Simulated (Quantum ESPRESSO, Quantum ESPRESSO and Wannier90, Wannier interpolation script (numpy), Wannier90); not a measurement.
**HfN: Hall response under strain**

Aim: follow the Hall conductivities of HfN as the cell is strained.

Main program and level: Quantum ESPRESSO and Wannier90; PBE, plane waves, spinors with spin–orbit coupling; Wannier interpolation.

The database entry behind the starting cell differs from later determinations by our own check (about 0.3 % short), so it need not match the best structure at ambient conditions.

## (1) The starting structure

It takes space group Fm-3m (No. 225, cubic). The conventional cell has a = 4.512 Å, b = 4.512 Å, c = 4.512 Å, α = 90.00°, β = 90.00°, γ = 90.00°. Nearest to Hf lie 6 N at 2.26 Å. N has 6 Hf at 2.26 Å nearest. Farther neighbours and most contacts between anions are not listed.

Coordinates:

```cif
data_structure
_symmetry_space_group_name_H-M 'Fm-3m'
_symmetry_Int_Tables_number 225
_cell_length_a 4.5120
_cell_length_b 4.5120
_cell_length_c 4.5120
_cell_angle_alpha 90.000
_cell_angle_beta 90.000
_cell_angle_gamma 90.000
_cell_volume 91.86
loop_
_atom_site_label
_atom_site_type_symbol
_atom_site_symmetry_multiplicity
_atom_site_Wyckoff_symbol
_atom_site_fract_x
_atom_site_fract_y
_atom_site_fract_z
_atom_site_occupancy
Hf1 Hf 4 a 0.00000 0.00000 0.00000 1
N1 N 4 b 0.50000 0.00000 0.00000 1
```

The cell is taken from the Crystallography Open Database. 

## (2) SCF on spinors, Quantum ESPRESSO

A spin Hall current needs spin–orbit coupling here, so the states are spinors from the start. The run fixes the density and the energy scale for the windows of the Wannier step.

Contents of scf.in:

```
&control
  calculation = 'scf', prefix = 'w', outdir = './tmp', pseudo_dir = './pseudo'
/
&system
  ibrav = 0, nat = 2, ntyp = 2
  ecutwfc = 71
  occupations = 'smearing', smearing = 'fd', degauss = 0.003675
  nbnd = 31
  noncolin = .true., lspinorb = .true.
/
&electrons
  conv_thr = 1e-09, mixing_beta = 0.4, mixing_mode = 'plain', electron_maxstep = 100
/
CELL_PARAMETERS angstrom
 0.00000000 2.25600000 2.25600000
 2.25600000 0.00000000 2.25600000
 2.25600000 2.25600000 0.00000000
ATOMIC_SPECIES
 Hf 1.0 Hf.upf
 N 1.0 N.upf
ATOMIC_POSITIONS crystal
 Hf 0.00000000 0.00000000 0.00000000
 N 0.50000000 0.50000000 0.50000000
K_POINTS automatic
 8 8 8 0 0 0
```

The run is started by

```console
$ OMP_NUM_THREADS=1 mpirun -n 8 pw.x -nk 8 -in scf.in > scf.out
```

The log of the run:

```text
[excerpt: banner, timings and solver notes left out]
Program PWSCF v.7.5 starts
     bravais-lattice index     =            0
     lattice parameter (alat)  =       6.0291  a.u.
     unit-cell volume          =     154.9687 (a.u.)^3
     number of atoms/cell      =            2
     number of atomic types    =            2
     number of electrons       =        17.00
     number of Kohn-Sham states=           31
[...]
Called by electrons:
     Called by c_bands:
     Called by *egterg:
     Called by h_psi:
                                        0.00s GPU  (     172 calls)
     General routines
     Parallel routines
=------------------------------------------------------------------------------=
   JOB DONE.
=------------------------------------------------------------------------------=
=------------------------------------------------------------------------------=
   JOB DONE.
=------------------------------------------------------------------------------=
[key lines of the parts left out:]
!    total energy              =    -134.06530228 Ry
the Fermi energy is    18.8374 ev
convergence has been achieved in  11 iterations
```

Elapsed: 11 s, on 8 MPI ranks of Arm Neoverse V1, shared host; 87 s of CPU time.

Numbers from this step:

```yaml
fermi_energy: 18.84 eV
```

The run, held to time reversal, converged; its Fermi energy lies at 18.84 eV on this program's zero.

## (3) States on the Wannier mesh

This interface needs every point of a uniform mesh, without symmetry, and many empty states for the outer window.

Contents of nscf.in:

```
&control
  calculation = 'nscf', prefix = 'w', outdir = './tmp', pseudo_dir = './pseudo', verbosity = 'low'
/
&system
  ibrav = 0, nat = 2, ntyp = 2
  ecutwfc = 71
  occupations = 'smearing', smearing = 'fd', degauss = 0.003675
  nbnd = 40
  noncolin = .true., lspinorb = .true.
  nosym = .true., noinv = .true.
/
&electrons
  conv_thr = 1e-09, mixing_beta = 0.4, mixing_mode = 'plain', electron_maxstep = 100, diago_full_acc = .true.
/
CELL_PARAMETERS angstrom
 0.00000000 2.25600000 2.25600000
 2.25600000 0.00000000 2.25600000
 2.25600000 2.25600000 0.00000000
ATOMIC_SPECIES
 Hf 1.0 Hf.upf
 N 1.0 N.upf
ATOMIC_POSITIONS crystal
 Hf 0.00000000 0.00000000 0.00000000
 N 0.50000000 0.50000000 0.50000000
K_POINTS crystal
125
 0.0000000000 0.0000000000 0.0000000000 0.00800000
 0.0000000000 0.0000000000 0.2000000000 0.00800000
 0.0000000000 0.0000000000 0.4000000000 0.00800000
 ... (the rest of the uniform mesh)
```

The run is started by

```console
$ OMP_NUM_THREADS=1 mpirun -n 8 pw.x -nk 8 -in nscf.in > nscf.out
```

The log of the run:

```text
[excerpt: banner, timings and solver notes left out]
[banner, memory and clock lines left out]
     bravais-lattice index     =            0
     lattice parameter (alat)  =       6.0291  a.u.
     unit-cell volume          =     154.9687 (a.u.)^3
     number of atoms/cell      =            2
     number of atomic types    =            2
     number of electrons       =        17.00
     number of Kohn-Sham states=           40
     kinetic-energy cutoff     =      71.0000  Ry
     charge density cutoff     =     284.0000  Ry
[...]
Dense  grid:    12387 G-vectors     FFT dimensions: (  36,  36,  36)
     The potential is recalculated from file :
     ./tmp/w.save/charge-density
     Starting wfcs are   28 randomized atomic wfcs +   12 random wfcs
     Band Structure Calculation
     End of band structure calculation
     Number of k-points >= 100: set verbosity='high' to print the bands.
     the Fermi energy is    18.9312 ev
     (compare with:    18.8374 eV, computed in scf)
     XML data file, pseudopotentials, collected wavefunctions
                                        0.00s GPU  (     849 calls)
                                        0.00s GPU  (     849 calls)
```

Run time: 39 s. Hardware: 8 MPI ranks.

## (4) Overlaps, projections and spin matrices

Overlaps between neighbouring points give spreads and the position operator; the spin matrices serve the spin current.

Contents of pw2wan.in:

```
&inputpp
  outdir = './tmp', prefix = 'w', seedname = 'w'
  write_mmn = .true., write_amn = .true., write_spn = .true., spn_formatted = .true.
/
```

The run is started by

```console
$ OMP_NUM_THREADS=1 mpirun -n 8 pw2wannier90.x -in pw2wan.in > pw2wannier90.out
```

The log of the run:

```text
[excerpt: banner, timings and solver notes left out]
[banner, memory and clock lines left out]
     Reading nscf_save data
     ./tmp/w.save/
     IMPORTANT: XC functional enforced from input :
     Exchange-correlation= PBE
                           (   1   4   3   4   0   0   0)
     Any further DFT definition will be discarded
     Please, verify this is what you really want
     Reading collected, re-writing distributed wavefunctions
      Spin CASE ( non-collinear )
  Wannier mode is: standalone
  -----------------
  *** Reading nnkp
  -----------------
[...]
0.000000    0.000000    0.000000  2  1  1    1.000000
[... cut ...]
  *** Compute  A projections
  Number of local k points =      125
  AMN calculated
  ---------------
  *** Compute  M
  ---------------
  Number of local k points =      125
  MMN calculated
  ------------------
  *** Compute  Spin
  ------------------
  Number of local k points =      125
  SPIN calculated
  *** Orbital terms are not computed
  *** SHC terms are not computed
  ----------------
  *** Write bands
  ----------------
  *** Plot info is not printed
  *** Parity info is not printed
  ------------
  *** Stop pp
  ------------
     Internal routines:
     Internal routines:
```

It took 11 s on 8 MPI ranks; 88 s of CPU time.

## (5) Wannier90

The subspace is chosen for smoothness across the zone with the frozen states kept; with no localisation steps the functions are the projections of the trial orbitals on that subspace.

Contents of w.win:

```
num_wann = 20
num_bands = 32
exclude_bands = 1-8
dis_win_max = 42.12
dis_froz_max = 21.84
dis_num_iter = 100
dis_conv_tol = 1e-7
dis_mix_ratio = 0.8
num_iter = 0
conv_tol = 1e-6
conv_window = 4
num_print_cycles = 50
guiding_centres = true
spinors = true
spn_formatted = true
write_u_matrices = true
begin projections
f=0.000000,0.000000,0.000000:s;d
f=0.500000,0.500000,0.500000:s;p
end projections
begin unit_cell_cart
ang
 0.00000000 2.25600000 2.25600000
 2.25600000 0.00000000 2.25600000
 2.25600000 2.25600000 0.00000000
end unit_cell_cart
begin atoms_frac
Hf 0.00000000 0.00000000 0.00000000
N 0.50000000 0.50000000 0.50000000
end atoms_frac
mp_grid = 5 5 5
begin kpoints
 0.0000000000 0.0000000000 0.0000000000
 0.0000000000 0.0000000000 0.2000000000
 0.0000000000 0.0000000000 0.4000000000
 ... (the rest of the uniform mesh)
end kpoints
```

The run is started by

```console
$ OMP_NUM_THREADS=1 mpirun -n 8 wannier90.x w > wannier90.out
```

The log of the run:

```text
[excerpt: banners, tables of k-points and intermediate centres left out]
                                    SYSTEM
                                    ------
                              Lattice Vectors (Ang)
                    a_1     0.000000   2.256000   2.256000
                    a_2     2.256000   0.000000   2.256000
                    a_3     2.256000   2.256000   0.000000
                   Unit Cell Volume:      22.96399  (Ang^3)
                        Reciprocal-Space Vectors (Ang^-1)
                    b_1    -1.392550   1.392550   1.392550
[...]
 All done: wannier90 exiting
```

This step gave:

| Item | Value |
| --- | --- |
| gauge-invariant spread | 22.57 Å² |
| diagonal spread | 0.001175 Å² |
| off-diagonal spread | 4.199 Å² |
| total spread | 26.77 Å² |

Interpolated by postw90 (geninterp) along a path through the zone, the model misses the run's bands near the Fermi energy by 53 meV r.m.s. (142 meV at most).

## (6) Sums over the zone

The spin Berry curvature peaks sharply where spin–orbit coupling splits states near the Fermi energy, so the sum is repeated on finer meshes, and a temperature smooths the occupation step.

A script takes Wannier90's subspace and gauge as they are, with no iterations of its own, and reads the exact spin matrices. Pairs of states closer than 0.02 eV are damped in the spin and orbital sums (the key broadening serves the optics alone). Meshes are rounded to multiples of the Wannier mesh, and the results are averaged over the point group, which imposes its zeros and equalities. 

Contents of berry.in:

```
seed = w
model = wannier90
reduce_mesh = true
fermi_energy = 18.83740
temperature = 300
threads = 8
electrons = 9
meshes = 40 40 40  80 80 80  120 120 120
outer_window = 1.12 42.12
frozen_window = 1.12 21.84
broadening = 0.2
```

The run is started by

```console
$ python berry.py berry.in
```

The log of the run:

```text
Wannier interpolation of Berry-phase quantities

 bands 32, functions 20, k-points 125 (5 5 5), neighbours 8
 states in the outer window: 22 to 30; frozen: 10 to 20
 subspace: Omega_I = 22.5711 A^2 [...]; least singular value of the projections 2.11e-01; [...]; share on the trial orbitals 0.9747
 total spread 26.7711 A^2
   n      centre (A)                     spread (A^2)
   1    0.0000    0.0000    0.0000     2.6293
   2    0.0000    0.0000    0.0000     2.6293
   3    0.0000    0.0000    0.0000     1.1215
   4    0.0000    0.0000    0.0000     1.1215
   5    0.0000    0.0000    0.0000     1.7723
   6    0.0000    0.0000    0.0000     1.7723
[...]
sums are averaged over 96 operations of the point group (48 with time reversal)
 Fermi level of the model for 9 electrons at 300 K: 18.8341 eV (-3 meV from the typed one)
 model ready after 2 s

 anomalous Hall conductivity at the Fermi level (S/cm)
   mesh            T = 0: yz          zx          xy    |  T: yz          zx          xy       seconds   points summed
   40   40   40          0.0         0.0         0.0  |         0.0         0.0         0.0       7.4     64000
   80   80   80          0.0         0.0         0.0  |         0.0         0.0         0.0       2.4     18125
  120  120  120          0.0         0.0         0.0  |         0.0         0.0         0.0       6.1     51625
 mesh 40 40 40: spin Hall z:xy x:yz y:zx    -156.3    -156.3    -156.3; orbital     522.1     522.1     522.1; Nernst   0.000   0.000   0.000
 mesh 80 80 80: spin Hall z:xy x:yz y:zx    -164.1    -164.1    -164.1; orbital     529.0     529.0     529.0; Nernst   0.000   0.000   0.000
 mesh 120 120 120: spin Hall z:xy x:yz y:zx    -159.9    -159.9    -159.9; orbital     525.1     525.1     525.1; Nernst   0.000   0.000   0.000
 largest part removed by the averaging on the shifted mesh 40 40 40 (noise of model and mesh): ahc 0, shc 11, ohc 25

 at the Fermi level, T = 300 K: states below 9.000, density of states 0.600 /eV a cell
[...]
plasma energies xx yy zz (eV):    9.248    9.248    9.248
[...]
spin Hall conductivity ((hbar/e) S/cm); rows current, columns field
   x         0.0        0.0        0.0
             0.0        0.0     -159.9
             0.0      159.9        0.0
   y         0.0        0.0      159.9
             0.0        0.0        0.0
          -159.9        0.0        0.0
   z         0.0     -159.9        0.0
           159.9        0.0        0.0
             0.0        0.0        0.0
 orbital (atom-centred) Hall conductivity ((hbar/e) S/cm); rows current, columns field
   x         0.0        0.0        0.0
             0.0        0.0      525.1
             0.0     -525.1        0.0
   y         0.0        0.0     -525.1
             0.0        0.0        0.0
           525.1        0.0        0.0
   z         0.0      525.1        0.0
          -525.1        0.0        0.0
             0.0        0.0        0.0
[...]
done after 18 s
```

The job ended after 19 s (8 threads; peak memory 0.25 GiB; 2.2 min of CPU time).

The model misses the run's bands near the Fermi energy by more than 50 meV r.m.s. or 400 meV, so its sums are not taken as properties.

Read from the output:

```
least singular value of the projections            : 0.2110
miss along the path near the Fermi energy, r.m.s.  : 0.053 eV
miss along the path near the Fermi energy, largest : 0.1424 eV
```

## (7) SCF on spinors, Quantum ESPRESSO

The cell is changed (volume strain -0.080, counted from the unstrained cell), and the chain is run anew.

The cell differs from the one that the last finished run ended in (a 3.190 → 3.103 Å, b 3.190 → 3.103 Å, c 3.190 → 3.103 Å).

Edit scf.in of step 2 so:

```diff
@@ -14,5 +14,5 @@
 CELL_PARAMETERS angstrom
- 0.00000000 2.25600000 2.25600000
- 2.25600000 0.00000000 2.25600000
- 2.25600000 2.25600000 0.00000000
+ 0.00000000 2.19416039 2.19416039
+ 2.19416039 0.00000000 2.19416039
+ 2.19416039 2.19416039 0.00000000
 ATOMIC_SPECIES
```

The run is started by

```console
$ OMP_NUM_THREADS=1 mpirun -n 8 pw.x -nk 8 -in scf.in > scf.out
```

The log of the run:

```text
[excerpt: banner, timings and solver notes left out]
[banner, memory and clock lines left out]
     bravais-lattice index     =            0
     lattice parameter (alat)  =       5.8638  a.u.
     unit-cell volume          =     142.5712 (a.u.)^3
     number of atoms/cell      =            2
     number of atomic types    =            2
     number of electrons       =        17.00
     number of Kohn-Sham states=           31
[...]
The total energy is F=E-TS. E is the sum of the following terms:
     one-electron contribution =      -2.43321397 Ry
     hartree contribution      =      12.70294260 Ry
     xc contribution           =     -35.11266119 Ry
     ewald contribution        =    -109.20532152 Ry
     convergence has been achieved in  11 iterations
     XML data file, charge density, pseudopotentials, collected wavefunctions
                                        0.00s GPU  (     168 calls)
                                        0.00s GPU  (     168 calls)
[key lines of the parts left out:]
!    total energy              =    -134.04871577 Ry
the Fermi energy is    20.5058 ev
```

Run time: 7.1 s. Hardware: 8 MPI ranks.

Numbers from this step:

| Quantity | Value |
| --- | --- |
| Fermi energy | 20.51 eV |

The run, held to time reversal, converged; its Fermi energy lies at 20.51 eV on this program's zero.

## (8) Wannier90

Wannier90 is run for this member, with no localisation steps.

Edit w.win of step 5 so:

```diff
@@ -3,4 +3,4 @@
 exclude_bands = 1-8
-dis_win_max = 42.12
-dis_froz_max = 21.84
+dis_win_max = 45.27
+dis_froz_max = 23.51
 dis_num_iter = 100
@@ -22,5 +22,5 @@
 ang
- 0.00000000 2.25600000 2.25600000
- 2.25600000 0.00000000 2.25600000
- 2.25600000 2.25600000 0.00000000
+ 0.00000000 2.19416039 2.19416039
+ 2.19416039 0.00000000 2.19416039
+ 2.19416039 2.19416039 0.00000000
 end unit_cell_cart
```

The run is started by

```console
$ OMP_NUM_THREADS=1 mpirun -n 8 wannier90.x w > wannier90.out
```

The log of the run:

```text
[excerpt: banners, tables of k-points and intermediate centres left out]
                                    SYSTEM
                                    ------
                              Lattice Vectors (Ang)
                    a_1     0.000000   2.194160   2.194160
                    a_2     2.194160   0.000000   2.194160
                    a_3     2.194160   2.194160   0.000000
                   Unit Cell Volume:      21.12687  (Ang^3)
                        Reciprocal-Space Vectors (Ang^-1)
                    b_1    -1.431797   1.431797   1.431797
[...]
 All done: wannier90 exiting
```

Read from the output:

```
gauge-invariant spread : 21.90 Å²
diagonal spread        : 9.73e-4 Å²
off-diagonal spread    : 4.000 Å²
total spread           : 25.90 Å²
```

Interpolated by postw90 (geninterp) along a path through the zone, the model misses the run's bands near the Fermi energy by 58 meV r.m.s. (170 meV at most).

(Part 1 of 2 ends here.)

[Logs and program files are shortened in this print: banners, set-up blocks, solver, clock and traceback lines can be left out without a mark of their own.]

[Logs are printed without paths, hosts, clocks, repeated set-up lines and the standing remarks that a program may print on its own settings, such as how far it seeks lower states.]

[Hosts, paths, dates, database ids (printed as entryN), source tags and the programs' standing remarks are cut or masked in the printed files.]

[Where a cell is said to come from a database of computed structures, the database is the Materials Project.]

[Lattice constants of own cells that a recipe calls measured were typed without a cited source.]
